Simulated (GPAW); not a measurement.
# P K ELNES/XANES of P (R-3m) from DFT, part 3 of 3

How does the P K edge of P (R-3m) move when the bonds are compressed or stretched?

GPAW 26.7.0; X-ray absorption from dipole matrix elements to empty bands, plane-wave PAW LDA.

So far. Step 4 (Spectrum with XCH, P atom 1): The total-energy difference is 2147.88 eV. One term is added: -15.84 eV, since the hole is spin-paired here and a spin-polarised one costs that much less in the free atom (computed apart). The photon energy is then 2132.04 eV. The functional leaves an error in such absolute values: in the free atom LDA prices this hole 8.5 eV below PBE (computed apart), and PBE is itself good to a few eV. Step 6 (Spectrum with XCH, P atom 1): Against the first run the r.m.s.

This is not the structure that P takes at ambient pressure and room temperature (space group No. 64); it is a model or a phase of other conditions.

## Step 7: Supercell without a hole, the energy reference

Level of this step: plane-wave PAW DFT, LDA, self-consistent field (GPAW).

The cell changes for the next run, so it gets a reference energy of its own.

The cell differs from the one that the last finished run ended in (a 5.856 → 5.918 Å, b 6.006 → 6.069 Å, c 6.006 → 6.069 Å).

scf.py reads:

```python
import numpy as np
from ase import Atoms
from ase.parallel import parprint, paropen
from gpaw import GPAW, PW, FermiDirac, Mixer, MixerDif, setup_paths
from gpaw.test import gen
setup_paths.insert(0, '.')
gen('P', name='nch1s', xcname='LDA', corehole=(1, 0, 0), write_xml=True)
from gpaw.mpi import world
world.barrier()

atoms = Atoms('P12',
    cell=[[0, 5.91769853, 0],
     [5.12487726, 0.98628309, 3.09806492],
     [5.12487726, -0.98628309, -3.09806492]],
    scaled_positions=[[0.61354012, 0.15937962, 0.84062038],
     [0.61354012, 0.49271296, 0.17395371],
     [0.11354013, 0.32604629, 0.00728704],
     [0.61354012, 0.82604629, 0.50728704],
     [0.11354013, 0.65937962, 0.34062037],
     [0.11354013, 0.99271296, 0.67395371],
     [0.88645988, 0.34062037, 0.65937963],
     [0.88645988, 0.67395371, 0.99271296],
     [0.38645988, 0.50728704, 0.82604629],
     [0.88645988, 0.00728704, 0.32604629],
     [0.38645988, 0.84062037, 0.15937962],
     [0.38645988, 0.17395371, 0.49271296]],
    pbc=True)
atoms.calc = calc = GPAW(legacy_gpaw=True, mode=PW(430), xc='LDA', setups={0: 'nch1s'},
    kpts={'size': (3, 3, 3), 'gamma': True}, occupations=FermiDirac(0.1),
    charge=0, mixer=Mixer(0.1, 5, 50), maxiter=150,
    convergence={'density': 0.0001}, txt='scf.txt')
energy = atoms.get_potential_energy() + calc.get_reference_energy()
ef = calc.get_fermi_level()
out = dict(energy=energy, fermi=ef, forces=atoms.get_forces().tolist())
parprint(f'all-electron energy {energy:.4f} eV, Fermi level {ef:.4f} eV')
ev = np.array([[calc.get_eigenvalues(k, s) for k in range(len(calc.get_ibz_k_points()))] for s in range(calc.get_number_of_spins())])
out['homo'], out['lumo'], out['counts'] = ev[ev < ef].max(), ev[ev > ef].min(), sorted(set((ev < ef).sum((0, 2)).tolist()))
out['filled'] = (ev[:, 0] < ef).sum(1).tolist()
import json
with paropen('out.json', 'w') as f:
    json.dump(out, f)
```

Run with:

```console
OMP_NUM_THREADS=1 mpirun -n 2 gpaw python scf.py
```

Numbers of over 12 decimals in the logs are rounded to 6 here.

The log of the run:

```text
Input parameters:
  convergence: {density: 0.0001}
  kpts: {gamma: True,
         size: (3, 3, 3)}
  maxiter: 150
  mixer: {backend: pulay,
          beta: 0.1,
          method: separate,
          nmaxold: 5,
          weight: 50}
  mode: {ecut: 430.0,
         name: pw}
  occupations: {fixmagmom: False,
                name: fermi-dirac,
                width: 0.1}
  setups: {0: nch1s}

Initialize ...

[...]
3s(2) :    -0.515028     1.126397
*s    :     0.484972
3p(3) :    -0.205646     1.006802
*p    :     0.794354
*d    :     0.000000
--------------------------------

Diagonalizing with gridspacing h=0.050

state   all-electron     PAW
-------------------------------
3s:      -0.515028    -0.515337
3p:      -0.205646    -0.205904
*d:                    0.038554
*f:                    0.072541
-------------------------------
all-electron energy -111343.4336 eV, Fermi level 9.2148 eV
[key lines of the parts left out:]
Converged after 11 iterations.
Dipole moment: (-0.000001, 0.000002, -0.000000) |e|*Ang
Free energy:    -72.203466
Fermi level: 9.21480
```

Run time: 14 s. Hardware: 2 MPI ranks of Arm Neoverse V2, shared host; peak memory 0.24 GiB.

Reference energy: -111343.434 eV with the cores included.

## Step 8: Spectrum with XCH, P atom 1

Shorter bonds are expected to push antibonding states and scattering resonances up, and longer ones down; the cell is scaled to test that.

Changed against the first core-hole run: volume scale from 1 to 0.97.

xas.py reads:

```python
import numpy as np
from ase import Atoms
from ase.parallel import parprint, paropen
from gpaw import GPAW, PW, FermiDirac, Mixer, MixerDif, setup_paths
from gpaw.test import gen
setup_paths.insert(0, '.')
gen('P', name='fch1s', xcname='LDA', corehole=(1, 0, 1), write_xml=True)
from gpaw.mpi import world
world.barrier()

atoms = Atoms('P12',
    cell=[[0, 5.91769853, 0],
     [5.12487726, 0.98628309, 3.09806492],
     [5.12487726, -0.98628309, -3.09806492]],
    scaled_positions=[[0.61354012, 0.15937962, 0.84062038],
     [0.61354012, 0.49271296, 0.17395371],
     [0.11354013, 0.32604629, 0.00728704],
     [0.61354012, 0.82604629, 0.50728704],
     [0.11354013, 0.65937962, 0.34062037],
     [0.11354013, 0.99271296, 0.67395371],
     [0.88645988, 0.34062037, 0.65937963],
     [0.88645988, 0.67395371, 0.99271296],
     [0.38645988, 0.50728704, 0.82604629],
     [0.88645988, 0.00728704, 0.32604629],
     [0.38645988, 0.84062037, 0.15937962],
     [0.38645988, 0.17395371, 0.49271296]],
    pbc=True)
atoms.calc = calc = GPAW(legacy_gpaw=True, mode=PW(430), xc='LDA', setups={0: 'fch1s'},
    kpts={'size': (3, 3, 3), 'gamma': True}, occupations=FermiDirac(0.1),
    charge=-1, mixer=Mixer(0.1, 5, 50), maxiter=150,
    convergence={'density': 0.0001}, txt='scf.txt')
energy = atoms.get_potential_energy() + calc.get_reference_energy()
ef = calc.get_fermi_level()
out = dict(energy=energy, fermi=ef, forces=atoms.get_forces().tolist())
parprint(f'all-electron energy {energy:.4f} eV, Fermi level {ef:.4f} eV')
ev = np.array([[calc.get_eigenvalues(k, s) for k in range(len(calc.get_ibz_k_points()))] for s in range(calc.get_number_of_spins())])
out['homo'], out['lumo'], out['counts'] = ev[ev < ef].max(), ev[ev > ef].min(), sorted(set((ev < ef).sum((0, 2)).tolist()))
out['filled'] = (ev[:, 0] < ef).sum(1).tolist()

from ase.units import Ha
from gpaw.xas import dipole_matrix_elements
nb = int(calc.get_number_of_electrons() / 2) + 115
top, nb = nb, nb + 8 + nb // 12
nscf = calc.fixed_density(kpts={'size': (4, 4, 4), 'gamma': True}, nbands=nb,
    convergence={'bands': top, 'eigenstates': 1e-5}, maxiter=60, txt='nscf.txt')
cell = atoms.cell.array
ops = [cell.T @ U.T @ np.linalg.inv(cell.T) for U in nscf.wfs.kd.symmetry.op_scc]
E = np.arange(-6, 34, 0.1)
fwhm = np.interp(E, [4, 25], [0.9, 3.5])
Y, X, zero, highest = 0, 0, 1e9, 1e9
for spin in range(nscf.get_number_of_spins()):
    wfs = nscf.wfs
    A = dipole_matrix_elements(wfs.setups[0])
    eps = np.zeros((wfs.kd.nibzkpts, nb))
    d = np.zeros((3, A.shape[1], wfs.kd.nibzkpts, nb), complex)
    for kpt in wfs.kpt_u:
        if kpt.s == spin and 0 in kpt.P_ani:
            eps[kpt.k] = kpt.eps_n * Ha
            d[:, :, kpt.k] = (kpt.weight * wfs.nspins / 2) ** 0.5 * np.inner(A, kpt.P_ani[0])
    world.sum(eps)
    world.sum(d)
    T = np.einsum('amkn,bmkn->abkn', d, d.conj()).real
    T = sum(np.einsum('ai,ijkn,bj->abkn', R, T, R) for R in ops) / len(ops)
    empty = eps > ef
    zero, highest = min(zero, eps[empty].min()), min(highest, eps[:, top - 1].min())
    lines = [(eps, T, empty)] if spin == 0 else lines + [(eps, T, empty)]
for eps, T, empty in lines:
    f = np.einsum('aakn->akn', T).reshape(3, -1)
    x = eps.ravel() - zero
    w = np.interp(x, E, fwhm) / 2.35482
    g = np.exp(-0.5 * ((E[:, None] - x) / w) ** 2) / (w * (2 * np.pi) ** 0.5)
    Y = Y + (f * empty.ravel()) @ g.T
    X = X + (f * ~empty.ravel()) @ g.T
out.update(E=E.round(2).tolist(), xas=Y.tolist(), xes=X.tolist(), zero=zero, valid=highest - zero, nk=len(eps), nb=nb)
for i in range(0, len(E), 10):
    parprint(f'{E[i]:7.2f}', *(f'{v:10.3e}' for v in Y[:, i]))
import json
with paropen('out.json', 'w') as f:
    json.dump(out, f)
```

Run with:

```console
OMP_NUM_THREADS=1 mpirun -n 2 gpaw python xas.py
```

The log of the run:

```text
Input parameters:
  charge: -1
  convergence: {density: 0.0001}
  kpts: {gamma: True,
         size: (3, 3, 3)}
  maxiter: 150
  mixer: {backend: pulay,
          beta: 0.1,
          method: separate,
          nmaxold: 5,
          weight: 50}
  mode: {ecut: 430.0,
         name: pw}
  occupations: {fixmagmom: False,
                name: fermi-dirac,
                width: 0.1}
  setups: {0: fch1s}

Initialize ...

[...]
*p    :     0.374316
*d    :     0.000000
--------------------------------

Diagonalizing with gridspacing h=0.050

state   all-electron     PAW
-------------------------------
3s:      -0.984498    -0.984928
3p:      -0.625684    -0.626173
*d:                   -0.152187
*f:                   -0.017358
-------------------------------
all-electron energy -109195.5243 eV, Fermi level 9.2718 eV
[...]
32.00  1.885e-06  1.877e-06  2.920e-06
  33.00  2.129e-06  2.065e-06  3.425e-06
[key lines of the parts left out:]
Converged after 15 iterations.
Dipole moment: (-0.000001, 0.039429, 0.097461) |e|*Ang
Free energy:    -81.898332
Fermi level: 9.27179
```

It took 2.7 min on 2 MPI ranks; peak memory 0.43 GiB.

```
E (eV)  first run  this run
  -2.0       0.00      0.00
  -1.0       0.01      0.01
   0.0       1.46      1.38
   1.0       2.43      2.32
   2.0       1.65      1.63
   3.0       1.32      1.33
   4.0       1.25      1.23
   5.0       1.20      1.24
   6.0       1.15      1.19
   7.0       0.86      0.94
   8.0       0.50      0.59
   9.0       0.47      0.48
  10.0       0.55      0.54
  11.0       0.67      0.64
  12.0       0.82      0.79
  13.0       0.85      0.85
  14.0       0.78      0.81
  15.0       0.69      0.71
  16.0       0.71      0.69
  17.0       0.81      0.78
  18.0       0.88      0.87
  19.0       0.86      0.88
  20.0       0.79      0.82
  21.0       0.72      0.74
  22.0       0.65      0.67
  23.0       0.61      0.62
  24.0       0.60      0.60
  25.0       0.62      0.61
  26.0       0.63      0.63
```

Against the first run the r.m.s. difference is 4 %. The highest intensity below 16 eV goes from 0.6 eV (2.70) to 0.6 eV (2.54).

The photon energy of the zero moves by +0.03 eV.

## Step 9: Reference energy of the supercell

The cell changes for the next run, so it gets a reference energy of its own.

The cell differs from the one that the last finished run ended in (a 5.918 → 6.037 Å, b 6.069 → 6.192 Å, c 6.069 → 6.192 Å).

scf.py: that of step 7 with these lines changed.

```diff
@@ -11,5 +11,5 @@
 atoms = Atoms('P12',
-    cell=[[0, 5.91769853, 0],
-     [5.12487726, 0.98628309, 3.09806492],
-     [5.12487726, -0.98628309, -3.09806492]],
+    cell=[[0, 6.03728021, 0],
+     [5.22843803, 1.00621337, 3.16066896],
+     [5.22843803, -1.00621337, -3.16066896]],
     scaled_positions=[[0.61354012, 0.15937962, 0.84062038],
```

Run with:

```console
OMP_NUM_THREADS=1 mpirun -n 2 gpaw python scf.py
```

The log of the run:

```text
Input parameters:
  convergence: {density: 0.0001}
  kpts: {gamma: True,
         size: (3, 3, 3)}
  maxiter: 150
  mixer: {backend: pulay,
          beta: 0.1,
          method: separate,
          nmaxold: 5,
          weight: 50}
  mode: {ecut: 430.0,
         name: pw}
  occupations: {fixmagmom: False,
                name: fermi-dirac,
                width: 0.1}
  setups: {0: nch1s}

Initialize ...

[...]
3s(2) :    -0.515028     1.126397
*s    :     0.484972
3p(3) :    -0.205646     1.006802
*p    :     0.794354
*d    :     0.000000
--------------------------------

Diagonalizing with gridspacing h=0.050

state   all-electron     PAW
-------------------------------
3s:      -0.515028    -0.515337
3p:      -0.205646    -0.205904
*d:                    0.038554
*f:                    0.072541
-------------------------------
all-electron energy -111343.3122 eV, Fermi level 8.2831 eV
[key lines of the parts left out:]
Converged after 11 iterations.
Dipole moment: (-0.000001, 0.000002, -0.000000) |e|*Ang
Free energy:    -72.067519
Fermi level: 8.28313
```

Elapsed: 14 s, on 2 MPI ranks; peak memory 0.24 GiB.

Reference energy: -111343.312 eV with the cores included.

## Step 10: Spectrum with XCH, P atom 1

Shorter bonds are expected to push antibonding states and scattering resonances up, and longer ones down; the cell is scaled to test that.

Changed against the first core-hole run: volume scale from 1 to 1.03.

xas.py: that of step 8 with these lines changed.

```diff
@@ -11,5 +11,5 @@
 atoms = Atoms('P12',
-    cell=[[0, 5.91769853, 0],
-     [5.12487726, 0.98628309, 3.09806492],
-     [5.12487726, -0.98628309, -3.09806492]],
+    cell=[[0, 6.03728021, 0],
+     [5.22843803, 1.00621337, 3.16066896],
+     [5.22843803, -1.00621337, -3.16066896]],
     scaled_positions=[[0.61354012, 0.15937962, 0.84062038],
@@ -41,3 +41,3 @@
 from gpaw.xas import dipole_matrix_elements
-nb = int(calc.get_number_of_electrons() / 2) + 115
+nb = int(calc.get_number_of_electrons() / 2) + 121
 top, nb = nb, nb + 8 + nb // 12
```

Run with:

```console
OMP_NUM_THREADS=1 mpirun -n 2 gpaw python xas.py
```

The log of the run:

```text
Input parameters:
  charge: -1
  convergence: {density: 0.0001}
  kpts: {gamma: True,
         size: (3, 3, 3)}
  maxiter: 150
  mixer: {backend: pulay,
          beta: 0.1,
          method: separate,
          nmaxold: 5,
          weight: 50}
  mode: {ecut: 430.0,
         name: pw}
  occupations: {fixmagmom: False,
                name: fermi-dirac,
                width: 0.1}
  setups: {0: fch1s}

Initialize ...

[...]
*p    :     0.374316
*d    :     0.000000
--------------------------------

Diagonalizing with gridspacing h=0.050

state   all-electron     PAW
-------------------------------
3s:      -0.984498    -0.984928
3p:      -0.625684    -0.626173
*d:                   -0.152187
*f:                   -0.017358
-------------------------------
all-electron energy -109195.4679 eV, Fermi level 8.4640 eV
[...]
32.00  2.604e-06  2.587e-06  3.871e-06
  33.00  3.039e-06  3.010e-06  4.133e-06
[key lines of the parts left out:]
Converged after 16 iterations.
Dipole moment: (-0.000001, 0.054155, 0.126016) |e|*Ang
Free energy:    -81.839000
Fermi level: 8.46405
```

It took 2.9 min on 2 MPI ranks; peak memory 0.44 GiB.

```
E (eV)  first run  this run
  -2.0       0.00      0.00
  -1.0       0.01      0.01
   0.0       1.46      1.49
   1.0       2.43      2.55
   2.0       1.65      1.67
   3.0       1.32      1.31
   4.0       1.25      1.26
   5.0       1.20      1.18
   6.0       1.15      1.12
   7.0       0.86      0.76
   8.0       0.50      0.44
   9.0       0.47      0.47
  10.0       0.55      0.56
  11.0       0.67      0.70
  12.0       0.82      0.84
  13.0       0.85      0.85
  14.0       0.78      0.76
  15.0       0.69      0.69
  16.0       0.71      0.73
  17.0       0.81      0.84
  18.0       0.88      0.88
  19.0       0.86      0.84
  20.0       0.79      0.76
  21.0       0.72      0.69
  22.0       0.65      0.64
  23.0       0.61      0.61
  24.0       0.60      0.62
  25.0       0.62      0.63
  26.0       0.63      0.62
```

Against the first run the r.m.s. difference is 4 %. The highest intensity below 16 eV goes from 0.6 eV (2.70) to 0.6 eV (2.83).

The photon energy of the zero moves by -0.03 eV.

## Step 11: The volumes side by side

```
volume  nearest distance (Å)  shift of the zero (eV)  maximum 1 (eV above own zero)  maximum 2 (eV above own zero)  maximum 3 (eV above own zero)  maximum 4 (eV above own zero)
  0.94                 2.246                   +0.07                            0.7                            4.6                           13.3                           19.1
  0.97                 2.270                   +0.03                            0.6                            4.4                           13.0                           18.7
     1                 2.293                   +0.00                            0.6                            4.3                           12.7                           18.3
  1.03                 2.316                   -0.03                            0.6                            4.2                           12.5                           18.0
```

The curves, each shifted by its zero's change so that they share one photon-energy axis, counted from the zero at V × 1:

```
E (eV)  V × 0.94  V × 0.97  V × 1  V × 1.03
  -2.0      0.00      0.00   0.00      0.00
  -1.0      0.01      0.01   0.01      0.01
   0.0      1.04      1.28   1.46      1.60
   1.0      2.28      2.35   2.43      2.52
   2.0      1.65      1.64   1.65      1.66
   3.0      1.41      1.36   1.32      1.29
   4.0      1.18      1.22   1.25      1.26
   5.0      1.28      1.24   1.20      1.17
   6.0      1.24      1.20   1.15      1.11
   7.0      1.01      0.95   0.86      0.75
   8.0      0.74      0.60   0.50      0.44
   9.0      0.51      0.48   0.47      0.47
  10.0      0.52      0.53   0.55      0.57
  11.0      0.60      0.64   0.67      0.71
  12.0      0.74      0.79   0.82      0.84
  13.0      0.84      0.85   0.85      0.84
  14.0      0.83      0.81   0.78      0.76
  15.0      0.75      0.71   0.69      0.69
  16.0      0.68      0.69   0.71      0.74
  17.0      0.73      0.77   0.81      0.84
  18.0      0.83      0.86   0.88      0.88
  19.0      0.89      0.88   0.86      0.84
  20.0      0.86      0.83   0.79      0.76
  21.0      0.79      0.75   0.72      0.69
  22.0      0.71      0.67   0.65      0.64
  23.0      0.64      0.62   0.61      0.61
  24.0      0.60      0.60   0.60      0.62
  25.0      0.60      0.61   0.62      0.63
  26.0      0.62      0.63   0.63      0.62
```

## Step 12: Outcome

```yaml
absorber_and_edge: P K, atom 1 of the ground-state input (counted from 1)
surroundings: 3 P at 2.29 Å (pyramidal, site symmetry 3m)
highest_intensity_below_16_ev: 0.6 eV above the zero, height 2.70
photon_energy_of_the_zero_with_the_added_terms: 2132.0 eV (raw 2147.9 eV; LDA puts this hole about 8 eV below PBE, itself good to a few eV)
```

What this shows: From V × 0.94 to V × 1.03 the nearest distance grows by 0.070 Å and the zero moves by -0.10 eV. Above their own zero, the maxima move from 0.7 to 0.6 eV, from 4.6 to 4.2 eV, from 13.3 to 12.5 eV and from 19.1 to 18.0 eV. The one highest in energy moves most, in the direction that the rule ΔE·R² ≈ constant for scattering resonances gives. The P K edge of atom 1, with 3 P at 2.29 Å (pyramidal, site symmetry 3m), has its highest intensity of the first 16 eV at 0.6 eV above the zero, near 2133 eV in photon energy (LDA puts this hole about 8 eV below PBE, itself good to a few eV), 2.7 times the mean level of the first 20 eV (Gaussian full width 0.9 eV up to 4 eV, rising linearly to 3.5 eV at 25 eV). At the P K edge of atom 1 polarisation matters most near 0.5 eV, where the curves differ by 0.7 on this scale. The unit cell's mesh shows no gap over 0.35 eV. That is right for a metallic compound; for a small-gap or correlated insulator it would be the fault of the functional or of the assumed magnetic order, and the hole would be screened too well. The holes are only 6.0 Å apart, so the shape is probably not converged with cell size; no larger cell was run here. The mesh is coarse (0.29 Å⁻¹ between points), so small maxima may be mesh ripples. The structure is a computed Materials Project entry and may be a hypothetical form.

[Banner, clock and machine lines of the logs are left out without a mark of their own.]

[Logs are printed without paths, hosts, clocks, repeated set-up lines and the standing remarks that a program may print on its own settings, such as how far it seeks lower states.]

[Hosts, paths, dates, database ids (printed as entryN), source tags and the programs' standing remarks are cut or masked in the printed files.]

[Lists of maxima count a maximum above −3 eV only where it reaches 4 % of the highest in the window and stands out from its surroundings by 2 % of it (1.5 % where it reaches 55 %); shoulders and weaker maxima are passed over, and of the rest the first, up to two pre-edge ones and the few strongest are named.]
